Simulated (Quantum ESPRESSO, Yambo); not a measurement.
Planning a run of Yambo 5.3.0 on HfS2 (P-3m1). The input:

```
HF_and_locXC
gw0
dyson
mpa
em1d
rim_cut
RandQpts= 1000000
RandGvec= 1 RL
EXXRLvcs= 50 Ry
VXCRLvcs= 200 Ry
Chimod= "HARTREE"
% BndsRnXm
 1 | 130 |
%
NGsBlkXm= 10 Ry
% LongDrXm
 1 | 1 | 1 |
%
% GbndRnge
 1 | 130 |
%
DysSolver= "n"
ExtendOut
EnSampXm= "2l"
EnGridXm= "ho"
% EnRngeXm
 0 | 60 | eV
%
% ImRngeXm
 1 | 27.21138 | eV
%
% DmRngeXm
 0.001 | 2.721138 | eV
%
ETStpsXm= 16
IntSolXm= "PT"
% QPkrange
 1 | 1 | 11 | 14 |
 12 | 12 | 11 | 14 |
 4 | 4 | 11 | 14 |
%
```

```sh
OMP_NUM_THREADS=1 mpirun -n 4 yambo -F gw9.in -J gw9 -C gw9 > gw9.log
```

The stored states that it reads are on a 6×6×4 mesh. The structure is trigonal, space group P-3m1 (No. 164). Conventional cell: a = 3.640 Å, b = 3.640 Å, c = 6.056 Å, α = 90.00°, β = 90.00°, γ = 120.00°. Hf has 6 S at 2.54 Å nearest. Nearest to S lie 3 Hf at 2.54 Å. Farther neighbours and most contacts between anions are not listed.

How long will it take on 4 MPI ranks of Arm Neoverse V2, shared host, and how much memory?

It took 21 min; on shared hardware allow 11 min to 43 min. Peak host memory was 2.1 GiB.

The screening grows as filled bands × empty bands × pairs of k points, times the square of the screening basis for the matrix.

[Paths, hosts, dates, memory and timing lines, banners, echoed tables and standing remarks are left out of the program output.]

[Logs are printed without paths, hosts, clocks, repeated set-up lines and the standing remarks that a program may print on its own settings, such as how far it seeks lower states.]

[Runs of the session that timed out or met a known fault of the program may be left out.]

[Hosts, paths, dates, database ids (printed as entryN), source tags and the programs' standing remarks are cut or masked in the printed files.]

[This study's Quantum ESPRESSO runs used version 7.5.]
